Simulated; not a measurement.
# Charge state −1 of V_O in Cu2O (Pn-3m)

How does the lattice of Cu2O (Pn-3m) respond to V_O at charge −1, and which states lie at the filling edge? The model is a cell of 96 host atoms with 1 O taken out.

Calculated with an electronic-structure code; plane-wave PAW DFT, PBEsol; relaxation and single points of a defect supercell at fixed charge in a uniform background.

**1. Set-up**

The cell holds 95 atoms: 64 Cu and 31 O. Cell: a = 11.942 Å, b = 11.942 Å, c = 11.942 Å, α = 60.0°, β = 60.0°, γ = 60.0°. It derives from Cu2O (space group Pn-3m). Nearest the centre at fractional (0.500, 0.500, 0.500): Cu44 at 1.83 Å, Cu75 at 1.83 Å, Cu65 at 1.83 Å, Cu85 at 1.83 Å, Cu40 at 3.50 Å, Cu50 at 3.50 Å, Cu26 at 3.50 Å, Cu55 at 3.50 Å. The cell carries charge −1.

Known beforehand: the electronic dielectric constant, 9.75, and the static one, 10.68, computed on the host (DFPT, PBEsol).

The cell's shortest repeat is 11.9 Å.

The run is spin-polarised, with the moment locked to 1 μB.

**2. Relaxation, PBEsol**

Random displacements of about 0.05 Å break the site symmetry at the start, so that the relaxation can reach a distorted minimum if there is one. Forces are taken at one point at (¼, ¼, ¼). The cell holds 1 electron more than the neutral one, with a uniform background that keeps it neutral on the whole. The electron count is odd, so at least one spin is unpaired; this run locks the moment at 1 μB.

The input, qm1_M1.relax/input.yaml:

```yaml
crystal:
  lattice:
    - [0.0, 4.2221223, 4.2221223]
    - [4.2221223, 0.0, 4.2221223]
    - [4.2221223, 4.2221223, 0.0]
  atoms:
    - { symbol: Cu, position: [0.125, 0.125, 0.125] }
    - { symbol: Cu, position: [0.625, 0.625, 0.625] }
    - { symbol: Cu, position: [0.125, 0.125, 0.625] }
    - { symbol: Cu, position: [0.625, 0.625, 0.125] }
    - { symbol: Cu, position: [0.125, 0.625, 0.125] }
    - { symbol: Cu, position: [0.625, 0.125, 0.625] }
    - { symbol: Cu, position: [0.125, 0.625, 0.625] }
    - { symbol: Cu, position: [0.625, 0.125, 0.125] }
    - { symbol: O, position: [0.0, 0.0, 0.0] }
    - { symbol: O, position: [0.5, 0.5, 0.5] }
    - { symbol: O, position: [0.25, 0.25, 0.25] }
    - { symbol: O, position: [0.75, 0.75, 0.75] }
  supercell: [2, 2, 2]
  defects: [{ vacancy: 92 }]
total_charge: -1
basis:
  ecutwfc: 420
  xc_grid: 2
hamiltonian:
  xc: pbesol
  pseudopotentials: { kind: paw, paw: { folder: soft_1 }, xc_functional: pbe }
kpoints:
  mp_grid: { grid: [1, 1, 1], shift: [0.25, 0.25, 0.25] }
magnetization:
  spin_polarized: true
  initial_magnetization: 1
  spin_locking: { lock_magnetization: hard }
scf:
  occupations: { method: fixed }
  max_iter: 60
output:
  forces: true
  charged_corrections: { epsilon: 9.75, static_epsilon: 10.68 }
relax:
  f_tol: 0.02
  max_steps: 80
  random_displacement: { amplitude: 0.05, seed: 2734 }
checkpoint:
  write: "../qm1_M1.relax.run"
  compress: false
  write_wavefunctions: true
  write_every: 100000
```

Started as:

```bash
dft run input.yaml --threads 32 --pin off --max-ram 56524MiB --backend cuda --events-out ev --progress --plain --runs-dir out --max-vram 78GiB
```

Numbers of over 12 decimals in the logs are rounded to 6 here.

Log:

```text
[... repeated set-up lines and file paths are left out, and long positions are rounded to six places ...]
Engine: dft, aarch64-unknown-linux-gnu
Pseudopotentials: kind: paw
Pseudopotential: Cu, paw, valence charge 19, recommended cutoff 420 eV (normal), soft_1/Cu.paw
Pseudopotential: O, paw, valence charge 6, recommended cutoff 420 eV (normal), soft_1/O.paw
Functional definition: PBEsol
  exchange = pbesol_x
  correlation = pbesol_c
[...]
Crystal: 95 atoms, lattice volume = 1204.238 Å³
Basis set: ecut = 420 eV, 23505 PW (Γ), exchange–correlation on 160×160×160 points (8 copies of the dense FFT grid, shifted against one another)
Bands: 843, of which v1, the nominal top of the filled ones, is band 702 counted from 1 (701 counted from 0)
Symmetry: 1 space group operations
k-points: 1
Non-local potential: Cu, projectors of the file, l = 0: 3, l = 1: 2, l = 2: 3, l = 3: 1
Non-local potential: O, projectors of the file, l = 0: 2, l = 1: 2, l = 2: 1
PAW form: soft (Blöchl's): semilocal exchange-correlation on the pseudo side does not see the compensation charge
PAW frozen core: Cu, regenerated for the run's functional, and the local potential with it (the file was generated under x = pbe(κ = 0.804, μ = 0.219515), c = pbe(β = 0.066725))
PAW frozen core: O, regenerated for the run's functional, and the local potential with it (the file was generated under x = pbe(κ = 0.804, μ = 0.219515), c = pbe(β = 0.066725))
PAW one-centre angular grid: Cu, 590 points (default); XC on 64 Gauss nodes
PAW one-centre angular grid: O, 110 points (default); XC on 64 Gauss nodes
Initial density: superposition of atomic densities (chi_scale 0.1, normalization cell, long waves kept (reshape's long-wave potential 0.42 eV rms))
Starting moments: Σ|m| = 1 μB on 95 of 95 sites
Initial wavefunctions: pseudopotential atomic-orbital guess
[...]
Functional: x = pbesol(κ = 0.804, μ = 0.123457), c = pbesol(β = 0.046)
SCF iter   1: F=—  HF=-439021.507186 eV  |F-HF|=—  |Δ(HF+E_count)|=         —  Δρ=5.41e-2 (↑5.41e-2 ↓5.37e-2)  dr2=1.12e2  dr2_m=3.82e-2  M=1.000 μB ∫|m|=1.047 μB  β_m=0.30  ethr=3.10e-3  ⟨swp⟩=4.0  Hψ=4290  notcnv=0  defer=272
preconditioner: auto → Resta (q_TF=auto, 2.799 Å⁻¹)  ε∞=11.8  [insulator: Δε(μ)=0.040 eV  Ē_g=9.703 eV  n_scr=458 (ndim 8)  ℏωp=31.9 eV  f_vac=0.003  ε∞_Penn≈11.8]
spin=Collinear: Resta preconditioning applied to the charge; magnetization (m = ρ↑ − ρ↓) channel mixes plain (no charge-response kernel on spin).
SCF iter   2: F=—  HF=-439010.714943 eV  |F-HF|=—  |Δ(HF+E_count)|=    1.08e1  Δρ=2.22e-2 (↑2.19e-2 ↓2.22e-2)  dr2=2.11e1  dr2_m=1.37e-2  M=1.000 μB ∫|m|=1.032 μB  β_m=0.39  ethr=3.10e-3  ⟨swp⟩=2.0  Hψ=2442  notcnv=0  defer=274
[...]
SCF iter  15: F=-439008.283313 eV  HF=-439008.283319 eV  |F-HF|=5.83e-6  |Δ(HF+E_count)|=   6.18e-7  Δρ=1.61e-5 (↑1.61e-5 ↓1.57e-5)  dr2=8.63e-6  dr2_m=2.01e-8  M=1.000 μB ∫|m|=1.061 μB  ethr=7.13e-10  ⟨swp⟩=3.0  Hψ=4305  notcnv=0
SCF 1 converged in 15 iterations: F = -439008.283313 eV  dr2 = 8.63e-6
  greatest PAW one-centre occupation: 1.000 electrons in one spin orbital (limit 2), on the Cu atom at site 43 (counted from 0), in its partial waves of l = 0
relax step   1: F+E_penalty+E_count = -439008.28331273 eV  Δ(F+E_penalty+E_count) = +0.000e0 eV  max|allowed force component| = 1.613e0 eV/Å  Δτ_max = 0.0000 Å  (15 SCF iters, dr2 threshold 1.00e-5 eV, accepted)
[... the SCF cycles and remarks between the steps are left out from here to the last step ...]
relax step   2: F+E_penalty+E_count = -439010.16843938 eV  Δ(F+E_penalty+E_count) = -1.885e0 eV  max|allowed force component| = 1.047e0 eV/Å  Δτ_max = 0.1814 Å  (9 SCF iters, dr2 threshold 1.00e-4 eV, accepted)
relax step   3: F+E_penalty+E_count = -439011.40875738 eV  Δ(F+E_penalty+E_count) = -1.240e0 eV  max|allowed force component| = 1.896e-1 eV/Å  Δτ_max = 0.2000 Å  (11 SCF iters, dr2 threshold 6.85e-5 eV, accepted)
relax step   4: F+E_penalty+E_count = -439011.42061096 eV  Δ(F+E_penalty+E_count) = -1.185e-2 eV  max|allowed force component| = 6.128e-2 eV/Å  Δτ_max = 0.0292 Å  (11 SCF iters, dr2 threshold 2.25e-6 eV, accepted)
relax step   5: F+E_penalty+E_count = -439011.42344191 eV  Δ(F+E_penalty+E_count) = -2.831e-3 eV  max|allowed force component| = 2.450e-2 eV/Å  Δτ_max = 0.0060 Å  (11 SCF iters, accepted)
relax step   6: F+E_penalty+E_count = -439011.42519654 eV  Δ(F+E_penalty+E_count) = -1.755e-3 eV  max|allowed force component| = 2.139e-2 eV/Å  Δτ_max = 0.0081 Å  (11 SCF iters, accepted)
[...]
SCF 7 converged in 11 iterations: F = -439011.425629 eV  dr2 = 1.42e-8
relax step   7: F+E_penalty+E_count = -439011.42562929 eV  Δ(F+E_penalty+E_count) = -4.327e-4 eV  max|allowed force component| = 9.411e-3 eV/Å  Δτ_max = 0.0153 Å  (11 SCF iters, accepted)
[...]
SCF converged after 11 iterations
[...]
- { symbol: Cu, position: [0.070696, 0.561874, 0.805765] }
    - { symbol: Cu, position: [0.317021, 0.805515, 0.562120] }
    - { symbol: Cu, position: [0.070600, 0.805121, 0.562594] }
    - { symbol: Cu, position: [0.317326, 0.561201, 0.805907] }
    - { symbol: Cu, position: [0.064419, 0.810364, 0.810880] }
    - { symbol: Cu, position: [0.347993, 0.550237, 0.550605] }
    - { symbol: O, position: [-0.004812, 0.504991, 0.505407] }
    - { symbol: O, position: [0.252394, 0.748346, 0.749281] }
    - { symbol: O, position: [0.150382, 0.616562, 0.617238] }
    - { symbol: O, position: [0.377248, 0.874073, 0.874963] }
    - { symbol: Cu, position: [0.562608, 0.060735, 0.061190] }
    - { symbol: Cu, position: [0.805326, 0.314888, 0.315418] }
    - { symbol: Cu, position: [0.563160, 0.060250, 0.315968] }
    - { symbol: Cu, position: [0.810943, 0.315658, 0.062682] }
    - { symbol: Cu, position: [0.563073, 0.315586, 0.060705] }
    - { symbol: Cu, position: [0.811026, 0.062202, 0.315862] }
    - { symbol: Cu, position: [0.560764, 0.314810, 0.315218] }
    - { symbol: Cu, position: [0.810887, 0.062803, 0.062978] }
    - { symbol: O, position: [0.505445, -0.005519, -0.004802] }
    - { symbol: O, position: [0.747930, 0.250031, 0.250487] }
    - { symbol: O, position: [0.621348, 0.126132, 0.126506] }
    - { symbol: O, position: [0.874475, 0.374589, 0.373830] }
    - { symbol: Cu, position: [0.562400, 0.070645, 0.562386] }
    - { symbol: Cu, position: [0.811736, 0.314626, 0.811378] }
    - { symbol: Cu, position: [0.562832, 0.069818, 0.805773] }
    - { symbol: Cu, position: [0.806373, 0.316713, 0.561003] }
    - { symbol: Cu, position: [0.550808, 0.347424, 0.550740] }
    - { symbol: Cu, position: [0.810897, 0.063800, 0.810681] }
    - { symbol: Cu, position: [0.562431, 0.316521, 0.805419] }
    - { symbol: Cu, position: [0.805824, 0.070014, 0.562379] }
    - { symbol: O, position: [0.505782, -0.005438, 0.505422] }
    - { symbol: O, position: [0.749590, 0.251797, 0.748152] }
    - { symbol: O, position: [0.617277, 0.149783, 0.617275] }
    - { symbol: O, position: [0.875085, 0.375816, 0.874931] }
    - { symbol: Cu, position: [0.562607, 0.561748, 0.071162] }
    - { symbol: Cu, position: [0.811752, 0.811360, 0.315240] }
    - { symbol: Cu, position: [0.550739, 0.550147, 0.347998] }
    - { symbol: Cu, position: [0.811035, 0.810260, 0.064214] }
    - { symbol: Cu, position: [0.562899, 0.805034, 0.070624] }
    - { symbol: Cu, position: [0.806240, 0.561775, 0.316759] }
    - { symbol: Cu, position: [0.561895, 0.805628, 0.317079] }
    - { symbol: Cu, position: [0.806037, 0.561954, 0.070462] }
    - { symbol: O, position: [0.505856, 0.505002, -0.005015] }
    - { symbol: O, position: [0.749053, 0.748943, 0.252168] }
    - { symbol: O, position: [0.617530, 0.616491, 0.150415] }
    - { symbol: O, position: [0.875089, 0.874416, 0.376932] }
    - { symbol: Cu, position: [0.551071, 0.550632, 0.551015] }
    - { symbol: Cu, position: [0.814317, 0.813243, 0.813938] }
    - { symbol: Cu, position: [0.562752, 0.561798, 0.805607] }
    - { symbol: Cu, position: [0.813299, 0.812373, 0.564253] }
    - { symbol: Cu, position: [0.562487, 0.805161, 0.562423] }
    - { symbol: Cu, position: [0.813428, 0.563155, 0.812984] }
    - { symbol: Cu, position: [0.564580, 0.812110, 0.813092] }
    - { symbol: Cu, position: [0.805799, 0.561875, 0.562225] }
    - { symbol: O, position: [0.751899, 0.750478, 0.751563] }
    - { symbol: O, position: [0.617209, 0.616574, 0.617051] }
    - { symbol: O, position: [0.876601, 0.875982, 0.876433] }
```

It took 18 s on 1 × NVIDIA GB200 with 32 threads of Arm Neoverse V2, shared host; peak memory 3.7 GiB; 49 s of CPU time.

Step by step:

| step | energy less that of the first step (eV) | largest force component (eV/Å) |
| --- | --- | --- |
| 1 | 0.0000 | 1.6133 |
| 2 | -1.8851 | 1.0466 |
| 3 | -3.1254 | 0.1896 |
| 4 | -3.1373 | 0.0613 |
| 5 | -3.1401 | 0.0245 |
| 6 | -3.1419 | 0.0214 |
| 7 | -3.1423 | 0.0094 |

The atoms that moved most (Å, from the sites as typed, ahead of the random displacement, the mean shift of all atoms taken out):

| atom | dx | dy | dz | length |
| --- | --- | --- | --- | --- |
| Cu75 | 0.198 | 0.197 | -0.203 | 0.346 |
| Cu65 | 0.198 | -0.202 | 0.197 | 0.345 |
| Cu44 | -0.201 | 0.196 | 0.197 | 0.343 |
| Cu85 | -0.194 | -0.197 | -0.196 | 0.339 |
| O83 | 0.146 | 0.148 | -0.135 | 0.247 |
| O71 | 0.147 | -0.134 | 0.144 | 0.246 |
| O47 | -0.134 | 0.145 | 0.143 | 0.244 |
| O94 | -0.135 | -0.137 | -0.137 | 0.236 |

The largest force component ends at 0.0094 eV/Å, within the tolerance of 0.02 eV/Å. The energy fell by 3.14 eV, counted from the randomly displaced start.

The atoms nearest to the centre after the run:

| atom | distance (Å) |
| --- | --- |
| Cu75 | 1.482 |
| Cu44 | 1.482 |
| Cu65 | 1.488 |
| Cu85 | 1.489 |
| O83 | 3.409 |
| O47 | 3.409 |
| O71 | 3.415 |
| O94 | 3.421 |
| Cu42 | 3.427 |
| Cu79 | 3.428 |
| Cu40 | 3.428 |
| Cu67 | 3.428 |
| Cu26 | 3.429 |
| Cu64 | 3.431 |
| Cu78 | 3.433 |
| Cu14 | 3.433 |

**3. Single point**

The relaxed structure is kept and the sampling changed to a 2×2×2 shifted mesh. This run also reports how far each state near the gap is spread, and the spin density at the nuclei.

The sampling is now a 2×2×2 shifted mesh.

The input, qm1_M1.point/input.yaml:

```yaml
crystal:
  checkpoint: "../qm1_M1.relax.run"
  host: checkpoint
total_charge: -1
basis:
  ecutwfc: 420
  xc_grid: 2
hamiltonian:
  xc: pbesol
  pseudopotentials: { kind: paw, paw: { folder: soft_1 }, xc_functional: pbe }
kpoints:
  mp_grid: { grid: [2, 2, 2], shift: [0.5, 0.5, 0.5] }
magnetization:
  spin_polarized: true
  initial_magnetization: 1
  spin_locking: { lock_magnetization: hard }
scf:
  occupations: { method: fermi_dirac, width: 0.01 }
  max_iter: 60
output:
  forces: true
  eigenvalues: true
  charged_corrections:
    epsilon: 9.75
    static_epsilon: 10.68
    defect_position: [0.5, 0.5, 0.5]
  eigenstates: { localisation: true }
  populations: true
  efg: {}
checkpoint:
  read: "../qm1_M1.relax.run"
  write: "../qm1_M1.point.run"
  compress: false
  write_wavefunctions: false
  write_every: 100000
```

Log:

```text
crystal.checkpoint: the structure is that of <dir>, a `relax` run, at its step 7: its result, under pbesol at a charge of -1 e; 95 atoms read, 0 with a starting moment; crystal.structure_sha256 for th [...]
[...]
Crystal: 95 atoms, lattice volume = 1204.238 Å³
Basis set: ecut = 420 eV, 23505 PW (Γ), exchange–correlation on 160×160×160 points (8 copies of the dense FFT grid, shifted against one another)
Bands: 843, of which v1, the nominal top of the filled ones, is band 702 counted from 1 (701 counted from 0)
[...]
SCF iter   2: F=—  HF=-439011.584716 eV  |F-HF|=—  |Δ(HF+E_count)|=   4.89e-3  Δρ=4.56e-4 (↑4.56e-4 ↓4.55e-4)  dr2=5.52e-3  dr2_m=1.43e-3  M=1.000 μB ∫|m|=1.044 μB  β_m=0.36  ethr=2.14e-6  ⟨swp⟩=2.9   [...]
[...]
SCF iter   4: F=—  HF=-439011.581643 eV  |F-HF|=—  |Δ(HF+E_count)|=   9.89e-3  Δρ=1.67e-4 (↑1.13e-4 ↓1.67e-4)  dr2=6.29e-4  dr2_m=4.32e-5  M=1.000 μB ∫|m|=1.040 μB  β_m=0.41  ethr=3.82e-7  ⟨swp⟩=1.0   [...]
[...]
SCF 1 converged in 14 iterations: F = -439011.584634 eV  dr2 = 7.15e-8
[...]
SCF converged after 14 iterations
[...]
--- Löwdin populations: 95 sites ---
[...]
spilling = 0.004671 (of n_electrons = 1403.000000)
[...]
```

Wall time 14 s (1 × NVIDIA GB200 with 32 threads); peak memory 4.6 GiB.

Under PBEsol at a 2×2×2 shifted mesh the largest force component on this structure is 0.04 eV/Å.

From eigenstates.tsv, first k-point; energies on the run's zero. The participation number counts the atoms that a state is spread over, of 95; bands count from 0.

| spin | band | energy (eV) | occupation | participation | largest share on | share |
| --- | --- | --- | --- | --- | --- | --- |
| down | 695 | 10.532 | 1.00 | 50.6 | Cu37 | 0.06 |
| down | 696 | 10.533 | 1.00 | 50.4 | Cu73 | 0.06 |
| down | 697 | 10.617 | 1.00 | 63.0 | Cu86 | 0.04 |
| down | 698 | 10.636 | 1.00 | 71.3 | Cu6 | 0.03 |
| down | 699 | 10.637 | 1.00 | 71.3 | Cu4 | 0.03 |
| down | 700 | 10.862 | 1.00 | 64.4 | Cu2 | 0.04 |
| down | 701 | 11.645 | 0.00 | 83.4 | Cu1 | 0.02 |
| down | 702 | 12.185 | 0.00 | 58.7 | Cu85 | 0.05 |
| down | 703 | 12.213 | 0.00 | 36.9 | Cu65 | 0.08 |
| down | 704 | 12.215 | 0.00 | 36.9 | Cu75 | 0.08 |
| down | 705 | 12.471 | 0.00 | 81.3 | Cu79 | 0.02 |
| up | 696 | 10.514 | 1.00 | 50.7 | Cu73 | 0.06 |
| up | 697 | 10.599 | 1.00 | 63.6 | Cu86 | 0.04 |
| up | 698 | 10.622 | 1.00 | 71.4 | Cu6 | 0.03 |
| up | 699 | 10.622 | 1.00 | 71.4 | Cu4 | 0.03 |
| up | 700 | 10.846 | 1.00 | 64.6 | Cu2 | 0.04 |
| up | 701 | 11.621 | 1.00 | 83.4 | Cu1 | 0.02 |
| up | 702 | 12.167 | 0.00 | 59.8 | Cu85 | 0.05 |
| up | 703 | 12.198 | 0.00 | 36.2 | Cu65 | 0.08 |
| up | 704 | 12.201 | 0.00 | 36.2 | Cu75 | 0.08 |
| up | 705 | 12.461 | 0.00 | 81.6 | Cu79 | 0.02 |
| up | 706 | 12.463 | 0.00 | 81.6 | Cu40 | 0.02 |

The atoms' spheres hold 0.84 of the 1 μB, none over 0.02 μB.

Contact couplings A = (2/3) μ0 ge μB gN μN ρs / (2S h), for each element's most abundant magnetic isotope:

| atom | isotope | distance from the centre (Å) | contact spin density (e/Å³) | A (MHz) |
| --- | --- | --- | --- | --- |
| Cu65 | 63Cu | 1.49 | 0.308 | 54.1 |
| Cu44 | 63Cu | 1.48 | 0.306 | 53.7 |
| Cu75 | 63Cu | 1.48 | 0.305 | 53.6 |
| O9 | 17O | 8.44 | 0.509 | -45.7 |
| O95 | 17O | 7.01 | 0.429 | -38.5 |
| O10 | 17O | 7.30 | 0.423 | -38.0 |
| O11 | 17O | 6.99 | 0.408 | -36.6 |
| O23 | 17O | 6.99 | 0.372 | -33.4 |
| O59 | 17O | 6.99 | 0.371 | -33.4 |
| O35 | 17O | 6.99 | 0.371 | -33.4 |

From the caveats of place-levels on the PBEsol run of this state at a 2×2×2 shifted mesh, each cut to its opening words:

- charge −1 (1 μB): it parts from the run at its places by a charge that spreads by about 4.1 Å along one vector (1.7 Å or more is wide), by its potential at epsilon 9.75, taken [...]
- charge −1 (1 μB): a band-filling correction moves a carrier to the host's band edge, which changes its energy by -0.305 eV
- charge −1 (1 μB): its moments are held at its close (magnetization.spin_locking), by a field of 0.075 eV a Bohr magneton, and its energy and levels are of the state that this [...]

**4. What came out**

```
charge                                                                 : −1
total moment                                                           : 1.00 μB, locked in the input
energy gained in the first finished relaxation of this state as set up : 3.14 eV, from the randomly displaced start
largest displacement from the ideal sites                              : 0.35 Å
atoms nearest to the centre                                            : Cu 1.48, Cu 1.48, Cu 1.49, Cu 1.49, O 3.41, O 3.41, O 3.41, O 3.42, Cu 3.43, Cu 3.43, Cu 3.43, Cu 3.43, Cu 3.43, Cu 3.43 Å
states at the filling edge                                             : highest filled above lowest empty
```

What this shows: At charge −1 the cell relaxes by 3.14 eV from its start (a figure that depends in part on that start) in its first finished relaxation; after the last one (PBEsol) atoms stand up to 0.35 Å from the ideal sites. place-levels (PBEsol) holds charge −1 at 1 μB, and puts (0/−1) at 0.56 eV (with band filling) above the valence top, with a gap of 0.56 eV. The energy fell by 3.142 eV from the randomly displaced start; against the sites as typed, Cu75 ends farthest off, by 0.35 Å, once the mean shift is taken out. Against a neutral run at the same places, place-levels reads the difference in charge as wide (4.07 Å where it is widest against the cell, wide from 1.69 Å); the carrier so read can be that of either run. Under PBEsol at a 2×2×2 shifted mesh, the highest filled level lies above the lowest empty one, over k-points or spin channels, under a smearing of 0.01 eV. Under PBEsol at a 2×2×2 shifted mesh, the place-levels run that reads this state adds a band-filling term of -0.30 eV, which it does where it finds carriers beyond a band edge of the host. Under PBEsol the spin or a carrier reads as spread out; as far as it is, those hyperfine couplings shrink as the cell grows and aren't those of a centre alone. What this leaves open: PBEsol makes the gap too small and tends to spread out bound carriers.

[Logs are printed without paths, hosts, clocks, repeated set-up lines and the standing remarks that a program may print on its own settings, such as how far it seeks lower states.]

[Hosts, paths, dates, database ids (printed as entryN), source tags and the programs' standing remarks are cut or masked in the printed files.]

[A defect's name tells the site on which it was built; relaxed atoms can leave that site.]

[For some hosts the program warned that the k-mesh of the response run may be too coarse for force constants and the static dielectric constant; such warnings are not shown here.]
